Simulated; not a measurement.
# ZnS (F-43m): C_Zn, q = −1, part 2 of 2

Wanted: the geometry of C_Zn at charge −1 in ZnS (F-43m), and the states that it brings. We take a cell of 54 host atoms with 1 Zn taken out and 1 C put in.

Plane-wave PAW DFT, r2SCAN; relaxation and single points of a defect supercell at fixed charge in a uniform background.

So far: Set-up; Geometry, r2SCAN.

**2. Geometry, r2SCAN (continued)**

Level of this step: plane-wave PAW DFT, r2SCAN; relaxation of all atoms of a defect supercell at fixed charge in a uniform background; PAW set soft_1.

Step by step (22 of 32):

```
step  energy less that of the first step (eV)  largest force component (eV/Å)
   1                                   0.0000                          2.4967
   2                                  -0.8425                          1.2551
   4                                  -1.3480                          0.1546
   5                                  -1.3635                          0.1669
   7                                  -1.4633                          0.2914
   8                                  -1.5103                          0.4992
  10                                  -1.6126                          0.4443
  11                                  -1.6590                          0.3015
  13                                  -1.7919                          0.9287
  14                                  -1.6932                          1.0399
  16                                  -1.9162                          0.0811
  17                                  -1.9186                          0.0393
  19                                  -1.9231                          0.0510
  20                                  -1.9255                          0.1129
  22                                  -1.9421                          0.1048
  23                                  -1.9885                          0.2242
  25                                  -2.1514                          0.5969
  26                                  -2.1789                          0.3216
  28                                  -2.1608                          0.2280
  29                                  -2.2099                          0.0809
  31                                  -2.2127                          0.0109
  32                                  -2.2127                          0.0112
```

Relaxation steps 14, 28 were tried and not accepted.

The atoms that moved most (Å, from the sites as typed, ahead of the random displacement, the mean shift of all atoms taken out):

```
atom      dx      dy      dz  length
 C47   0.611  -0.567  -1.114   1.391
Zn35  -0.748   0.767  -0.346   1.126
 S28   0.038  -0.049   0.416   0.420
 S22   0.287   0.222  -0.030   0.364
 S24  -0.178  -0.262  -0.120   0.338
 Zn5  -0.023   0.016   0.238   0.239
 S34   0.118  -0.016   0.186   0.221
Zn51   0.035  -0.048   0.209   0.217
```

The largest force component ends at 0.0112 eV/Å, within the tolerance of 0.02 eV/Å. The energy fell by 2.21 eV, counted from the randomly displaced start.

Neighbours of C47 at the end:

```
atom  distance (Å)
 S24         1.780
 S22         1.782
Zn35         2.056
Zn29         2.821
Zn25         2.834
 S28         3.093
  S6         3.257
 S12         3.448
 S10         3.472
```

Among the atoms that came to bonding distance: S22–C47 1.78 Å (from 2.33); S24–C47 1.78 Å (from 2.33).

**3. Levels and charges at this geometry**

The relaxed structure is kept and the sampling changed to a 2×2×2 shifted mesh. This run also reports how far each state near the gap is spread, and the spin density at the nuclei.

The sampling is now a 2×2×2 shifted mesh.

qm1_M1.point/input.yaml reads:

```yaml
crystal:
  checkpoint: "../qm1_M1.relax.run"
  host: checkpoint
total_charge: -1
basis:
  ecutwfc: 500
  xc_grid: 2
hamiltonian:
  xc: r2scan
  pseudopotentials: { kind: paw, paw: { folder: soft_1 } }
kpoints:
  mp_grid: { grid: [2, 2, 2], shift: [0.5, 0.5, 0.5] }
magnetization:
  spin_polarized: true
  initial_magnetization: 1
  spin_locking: { lock_magnetization: hard }
scf:
  occupations: { method: fermi_dirac, width: 0.01 }
  max_iter: 80
output:
  forces: true
  eigenvalues: true
  charged_corrections:
    epsilon: 6.09
    static_epsilon: 9.21
    defect_position: [0.666667, 0.333333, 0.666667]
  eigenstates: { localisation: true }
  populations: true
  efg: {}
  band_densities: [{ bands: [v1, v1] }, { bands: [c1, c1] }]
  write_density: true
  write_potential: true
  volumetric_format: npy
checkpoint:
  read: "../qm1_M1.relax.run"
  write: "../qm1_M1.point.run"
  compress: false
  write_wavefunctions: false
  write_every: 100000
```

Started as:

```sh
dft run input.yaml --threads 4 --pin off --max-ram 15073MiB --backend cpu --events-out ev --progress --plain --runs-dir out
```

Numbers of over 12 decimals in the logs are rounded to 6 here.

What it wrote:

```text
[...]
crystal.checkpoint: the structure is that of <dir>, a `relax` run, at its step 32: its result, under r2scan at a charge of -1 e; 54 atoms read, 0 with a starting moment; crystal.structure_sha256 for this input is
[...]
Crystal: 54 atoms, lattice volume = 1057.178 Å³
Basis set: ecut = 500 eV, 26813 PW (Γ), exchange–correlation on 180×180×180 points (8 copies of the dense FFT grid, shifted against one another)
Bands: 294, of which v1, the nominal top of the filled ones, is band 240 counted from 1 (239 counted from 0)
Symmetry: 1 space group operations
[...]
k-points: 4 of 8 (time reversal used)
[...]
Stability of the state it starts from, as read at its close in the collinear treatment: not read, because the mixer in use, unlike msr1, does not test its closes by its own steps (another_mixer); its run was given moments
Starting moments: Σ|m| = 1 μB on 54 of 54 sites; this step starts from the density that it was given
[...]
SCF iter  11: F=-111215.175936 eV  HF=-111215.175936 eV  |F-HF|=1.37e-8  |Δ(HF+E_count)|=   2.72e-9  Δρ=8.57e-7 (↑8.19e-7 ↓8.57e-7)  dr2=2.02e-8  dr2_τ=3.46e-10  dr2_m=8.18e-10  M=1.000 μB ∫|m|=1.211 μB  ethr=1.48e-11  ⟨swp⟩=9.4  Hψ=16486  notcnv=0
SCF 1 converged in 11 iterations: F = -111215.175936 eV  dr2 = 2.02e-8
[...]
this state was not tested for a lower state beside it, because the mixer in use, unlike msr1, does not test its closes by its own steps (another_mixer; see scf.mixing.algorithm and scf.lower_state_search)
SCF converged after 11 iterations
Magnetization: 1.0000 μB (240.0000 up, 239.0000 down)
Absolute magnetization: 1.2175 μB (∫|ρ↑−ρ↓|, with the PAW one-centre terms)
[...]
Per-site moments (μB) at R_I (Å): [(-3.1855372460437234e-5, 0.955583), (0.00463168, 0.940803), (-2.7532254093065493e-5, 0.958593), [... 51 left out ...]
Free energy (F): -111215.175936 eV
[...]
Internal energy: -111215.175936 eV  (E = F + TS)
E sigma→0 (E₀):  -111215.175936 eV
Fermi energy:    7.361727 (↑ 7.481294, ↓ 7.057228) eV
[...]
--- Forces (eV/Å), atoms counted from 1 ---
  atom   1  Zn     0.02303585     0.02226571     0.03090790
  atom   2  S     -0.03188426    -0.03084348    -0.01619236
  [... 6 atoms left out ...]
  atom   9  Zn     0.01975333     0.00954958     0.02969977
  [... 1 atom left out ...]
  atom  11  Zn     0.02359999     0.02336896     0.01765897
  [... 10 atoms left out ...]
  atom  22  S     -0.11172766    -0.11785202    -0.12565202
  [... 1 atom left out ...]
  atom  24  S      0.05635368     0.10256696     0.11780733
  [... 3 atoms left out ...]
  atom  28  S     -0.00258386     0.06309076    -0.02922839
  [... 6 atoms left out ...]
  atom  35  Zn    -0.00541810     0.05227123     0.02270288
  [... 4 atoms left out ...]
  atom  40  S      0.04860024    -0.02829106    -0.01814052
  atom  41  Zn     0.03487723     0.01704325     0.03418761
  [... 1 atom left out ...]
  atom  43  Zn     0.01064577     0.00034082     0.01174520
  [... 3 atoms left out ...]
  atom  47  C     -0.00340496    -0.04633136     0.04420502
  [... 7 atoms left out ...]
  max |Σ_I F_I| component: 6.86e-4 eV/Å
--- PAW observables at the nuclei: V_zz in 10²¹ V/m², potentials from the cell's mean, atoms counted from 1 ---
  [... 16 lines on atoms farther from the defect left out ...]
  atom   9  Zn V_zz =    -4.088041   η = 0.2155   by run symmetry: allowed
            electrostatic potential = -3942.369389 V   contact ρ = 169878.969309 e/Å³   contact ρ_s (e/Å³): all electrons +0.004187, valence +0.004198
  [... 2 lines on atoms farther from the defect left out ...]
  atom  11  Zn V_zz =    -4.148440   η = 0.2685   by run symmetry: allowed
[...]
atom  22  S  V_zz =   +14.025359   η = 0.0128   by run symmetry: allowed
[...]
atom  24  S  V_zz =   +13.675934   η = 0.0911   by run symmetry: allowed
[...]
atom  28  S  V_zz =   -10.966559   η = 0.0978   by run symmetry: allowed
[...]
atom  35  Zn V_zz =    +5.649114   η = 0.3248   by run symmetry: allowed
[...]
atom  40  S  V_zz =    -6.707371   η = 0.0322   by run symmetry: allowed
[...]
atom  41  Zn V_zz =    +2.046699   η = 0.6494   by run symmetry: allowed
[...]
atom  43  Zn V_zz =    -4.141427   η = 0.8198   by run symmetry: allowed
[...]
atom  47  C  V_zz =    +3.208468   η = 0.2684   by run symmetry: allowed
[...]
--- Charged-cell corrections in eV (Makov–Payne, q = -1.000 e, ε = 6.090 of the electrons, 9.210 with the ions) ---
[...]
E_corr1          = +0.335193  (monopole, q²α_M/2εL)
  F Makov-Payne    = n/a  (the rows are of the electrons' constant alone; dft place-levels tells what screens the charge)
[...]
--- Band table (eV; the first three rows and the last of 8) ---
[...]
[... further k-points left out ...]
--- Löwdin populations: 54 sites ---
  site symbol       q [e]    m [muB]
     0     Zn     10.6799    -0.0001
     1      S      7.1355     0.0054
  [... 6 atoms left out ...]
     8     Zn     10.6846     0.0001
  [... 1 atom left out ...]
    10     Zn     10.6862     0.0002
  [... 10 atoms left out ...]
    21      S      6.4073     0.0249
  [... 1 atom left out ...]
    23      S      6.4061     0.0155
  [... 3 atoms left out ...]
    27      S      7.1711     0.0258
  [... 6 atoms left out ...]
    34     Zn     10.6399    -0.0041
  [... 4 atoms left out ...]
    39      S      7.1117     0.0019
    40     Zn     10.6884     0.0008
  [... 1 atom left out ...]
    42     Zn     10.7079     0.0239
  [... 3 atoms left out ...]
    46      C      4.7912     0.7653
  [... 7 atoms left out ...]
  spilling = 0.010861 (of n_electrons = 479.000000)
--- Band densities, each state counted as filled ---
  window                                       electrons  max residual (eV)  cut levels
  bands: [v1, v1]                    1.000000 + 1.000000             3.4e-4           0
  bands: [c1, c1]                    1.000000 + 1.000000             3.4e-4           0
```

Elapsed: 6.3 min, on 4 threads of Arm Neoverse V2, shared host; peak memory 8.1 GiB.

The column dr2 measures how far the density is from self-consistency, as an energy; F and HF (Harris–Foulkes) agree once it is small.

Under r2SCAN at a 2×2×2 shifted mesh the largest force component on this structure is 0.13 eV/Å, so it isn't at rest in these settings.

States next to the filling edge at the first k-point, on the run's own zero (eigenstates.tsv). The participation number counts the atoms that a state is spread over, of 54; bands count from 0.

```
spin  band  energy (eV)  occupation  participation  largest share on  share
down   233        4.974        1.00           14.1               S40   0.23
down   234        5.023        1.00           23.3               S16   0.15
down   235        5.119        1.00           32.9               S28   0.09
down   236        5.400        1.00           29.2               S16   0.08
down   237        5.620        1.00           13.5               C47   0.17
down   238        5.960        1.00            4.1               S28   0.46
down   239        8.122        0.00            8.0               C47   0.29
down   240        8.594        0.00           25.7               C47   0.15
down   241        8.897        0.00           23.2               C47   0.11
down   242        9.288        0.00           42.2              Zn45   0.05
down   243        9.484        0.00           41.4              Zn37   0.06
  up   234        5.018        1.00           22.5               S16   0.15
  up   235        5.091        1.00           35.8               S28   0.07
  up   236        5.383        1.00           30.3               S16   0.07
  up   237        5.490        1.00           15.9               S28   0.14
  up   238        5.912        1.00            4.9               S28   0.40
  up   239        6.558        1.00            4.9               C47   0.41
  up   240        8.356        0.00           15.8              Zn45   0.14
  up   241        8.760        0.00           38.3               S22   0.07
  up   242        9.250        0.00           39.9              Zn45   0.06
  up   243        9.459        0.00           42.0              Zn37   0.06
  up   244        9.566        0.00           43.3               S24   0.04
```

Under r2SCAN at the first k-point of a 2×2×2 shifted mesh, the highest filled state is spin up, spread over 5 of 54 atoms, and the lowest empty one, 1.56 eV above it, is spin down, spread over 8 of 54 atoms.

Valence electrons by atom (Löwdin), nearest atoms first, with the excess over far atoms of the same element, which can also hold differences between inequivalent host sites (the log counts sites from 0):

```
atom  distance from the centre (Å)  electrons  excess
 C47                          1.39      4.791       -
 S22                          2.07      6.407  -0.731
 S24                          2.17      6.406  -0.733
 S40                          2.22      7.112  -0.027
 S28                          2.64      7.171   0.032
Zn35                          2.76     10.640  -0.040
Zn43                          3.66     10.708   0.028
 Zn9                          3.71     10.685   0.005
```

The largest moments in the atoms' spheres: C47 0.41, S28 0.02, Zn43 0.01, S22 0.01, Zn45 0.01, S24 0.01 μB.

Contact couplings A = (2/3) μ0 ge μB gN μN ρs / (2S h), for each element's most abundant magnetic isotope:

```
atom  isotope  distance from the centre (Å)  contact spin density (e/Å³)  A (MHz)
 C47      13C                          1.39                         1.04    172.5
Zn43     67Zn                          3.66                         1.39     57.7
Zn45     67Zn                          3.75                        0.956     39.7
Zn35     67Zn                          2.76                       -0.709    -29.4
 S28      33S                          2.64                        0.351     17.9
Zn29     67Zn                          3.93                        0.351     14.6
Zn25     67Zn                          3.99                        0.325     13.5
 S42      33S                          4.39                        0.122      6.2
 S38      33S                          4.41                        0.109      5.6
 Zn7     67Zn                          6.53                        0.120      5.0
```

Spin density in the ac plane at fractional y = 0.333, through the centre, with atoms of Zn and C within 0.45 Å of it.

Ten even steps from '0' (-0.01 e/Å³) to '9' (0.52 e/Å³), each cell a mean:
```
00000000000000000000000000000000
00000000000000000000000000000000
00000000000000000000000000000000
00000000000000000000000000000000
00000000000001341000000000000000
00000000000001497331000000000000
00000000000000134594100000000000
00000000000000000143100000000000
00000000000000000001000000000000
00000000000000000000000000000000
00000000000000000000000000000000
00000000000000000000000000000000
00000000000000000000000000000000
00000000000000000000000000000000
00000000000000000000000000000000
00000000000000000000000000000000
00000000000000000000000000000000
00000000000000000000000000000000
00000000000000000000000000000000
00000000000000000000000000000000
00000000000000000000000000000000
00000000000000000000000000000000
00000000000000000000000000000000
00000000000000000000000000000000
```
Columns run along a (11.4 Å), rows up along c (11.4 Å). Atoms in or near the plane, at fractional coordinates: Zn at (0.99, 0.01), Zn at (0.99, 0.35), Zn at (0.00, 0.66), Zn at (0.32, 0.01), Zn at (0.33, 0.33), Zn at (0.32, 0.67), Zn at (0.67, 0.98), Zn at (0.67, 0.33), C at (0.53, 0.74).

Electrostatic potential energy in the ac plane at fractional y = 0.333, through the centre, with atoms of Zn and C within 0.45 Å of it. With pseudopotentials it is smooth inside the atoms' cores, unlike the true potential.

Values in eV, 13 rows by 16 columns, each cell a mean:
```
-36  -4   4   2  -7 -31 -10   6   5   1 -36 -40   0   3   2 -18
  6   7   5  -4   3   7   7   5  -6   0   5   1   6   1  -8   4
  9  10   9   6   4   8   9  -4 -18   0   9  10  10   9   5   5
-11   8   9   2 -31 -26   4  -2 -43 -15  10  11  11  10  -1 -27
-50  -6   7   5 -21 -50 -17   4  -6  -1  10  11  10   6   2 -37
 -9   0   4  -7   1  -1   1   7  -3  -5   8  11  10  -2  -8   2
  9   9   9   4   3   8   9  10   8   6   8  10  11   9   2   5
 -7   9  10   6 -11 -10   7  10   8  -4 -17   1  10   9  -1 -24
-49  -4   8   6 -25 -55 -20   7   7  -6 -50 -40   2   8   1 -41
-12   0   4  -4   1 -16 -14   4  -7  -4  -6 -19   0  -1  -4   1
  9   9   8   1   2   8   8   8  -1 -10   4   8   8   6  -2   4
  6  10   9   4  -7   2   9  10   8   4   4   9  10   9   3  -3
-32   4   9   1 -42 -44  -2   9   8 -13 -42 -14   8   9  -7 -48
```
Columns run along a (11.4 Å; values clipped at the 3rd and 97th percentile), rows up along c (11.4 Å). Atoms in or near the plane, at fractional coordinates: Zn at (0.99, 0.01), Zn at (0.99, 0.35), Zn at (0.00, 0.66), Zn at (0.32, 0.01), Zn at (0.33, 0.33), Zn at (0.32, 0.67), Zn at (0.67, 0.98), Zn at (0.67, 0.33), C at (0.53, 0.74).

Valence density in the ac plane at fractional y = 0.333, through the centre, with atoms of Zn and C within 0.45 Å of it. It is the smooth field of the valence electrons, not physical close to the nuclei.

Ten steps, logarithmic in the rise over the least value, from '_' (0 e/Å³) to '@' (31 e/Å³), each cell a mean:
```
%%++::............==****--............::**@@%%==............--**
--::......::::::....::::::......::......::==++--::..::::::::..::
________..::::::::..________....::::::................::::::::..
__________....::::..________....::::::....__________....::::::..
____________........______....::--::::....______________........
______________....::..______::--------..__________________......
--..__________..--++++--..__..::------::__________________::--==
%%++..________..--##@@##--......::----::..______________..::++%%
@@**--..........::==####==......::::::....________..........--##
====::....::::::::..::--::......::::::::..________..::::::::::::
..........::::::::....________....::::::..__________..::::::::..
__________....::::....____________........____________..::::::..
______________........________________....______________........
..____________........________________......____________....::::
**::__________..::==++--..__________..--++++--..__________::++##
@@**::..______..::**@@%%++..________..--##@@%%==..______..::++@@
##++--............--##%%**::............==####++::..........::++
::::......::::::::..::----::..::::::::::..::--::....::::::::....
________....::::::........__....::::::::....______....::::::::..
__________....::::....__________..::::::::..__________..::::::..
______________........____________....::....____________........
..____________..::::..______________........____________....::..
==..__________..==##**--..__________..::----..__________..::++**
@@++..________..==%%@@##--..________..--##%%**::________..::**@@
```
Columns run along a (11.4 Å), rows up along c (11.4 Å). Atoms in or near the plane, at fractional coordinates: Zn at (0.99, 0.01), Zn at (0.99, 0.35), Zn at (0.00, 0.66), Zn at (0.32, 0.01), Zn at (0.33, 0.33), Zn at (0.32, 0.67), Zn at (0.67, 0.98), Zn at (0.67, 0.33), C at (0.53, 0.74).

From the caveats of place-levels on the r2SCAN run of this state at a 2×2×2 shifted mesh, each cut to its opening words:

- charge −1 (1 μB): its alignment with the host at atomic sites is doubtful: the mean over the far sites moves by +0.1423 eV from their farther parts to their nearer, more than [...]
- charge −1 (1 μB): flagged: stability check not made

**4. What came out**

```
charge                                                                 : −1
total moment                                                           : 1.00 μB, locked in the input
energy gained in the first finished relaxation of this state as set up : 2.21 eV, from the randomly displaced start
largest displacement from the ideal sites                              : 1.39 Å
neighbours of C47                                                      : S 1.78, S 1.78, Zn 2.06, Zn 2.82, Zn 2.83, S 3.09 Å
correction by place-levels, image charge and alignment (r2SCAN)        : 0.29 eV
move of C47 off its site                                               : 1.39 Å
highest filled state at the first k-point                              : spin up, spread over 5 of 54 atoms
lowest empty state at the first k-point                                : 1.56 eV above it, spin down, spread over 8 of 54 atoms
largest contact hyperfine coupling                                     : 173 MHz (13C, C47)
```

At charge −1 the cell relaxes by 2.21 eV from its start (a figure that depends in part on that start) in its first finished relaxation; after the last one (r2SCAN) atoms stand up to 1.39 Å from the ideal sites; at the first k-point the highest filled state is spread over 5 of 54 atoms and the lowest empty one lies 1.56 eV above it. place-levels (r2SCAN) holds charge −1 at 1 μB, and puts (0/−1) at 1.44 eV (no change of the lowest state) above the valence top, with a gap of 2.70 eV. The energy fell by 2.213 eV from the randomly displaced start; against the sites as typed, C47 ends farthest off, by 1.39 Å, once the mean shift is taken out. C47 ends 1.39 Å from where it was put, so the defect's name tells the start alone. Against a neutral run at the same places, place-levels reads the difference in charge as narrow (1.42 Å where it is widest against the cell, wide from 1.62 Å); the carrier so read can be that of either run. What this leaves open: r2SCAN makes the gap too small and tends to spread out bound carriers; force components of up to 0.13 eV/Å remain in a run at the final settings.

[Logs are printed without paths, hosts, clocks, repeated set-up lines and the standing remarks that a program may print on its own settings, such as how far it seeks lower states.]

[Hosts, paths, dates, database ids (printed as entryN), source tags and the programs' standing remarks are cut or masked in the printed files.]

[A defect's name tells the site on which it was built; relaxed atoms can leave that site.]

[For some hosts the program warned that the k-mesh of the response run may be too coarse for force constants and the static dielectric constant; such warnings are not shown here.]
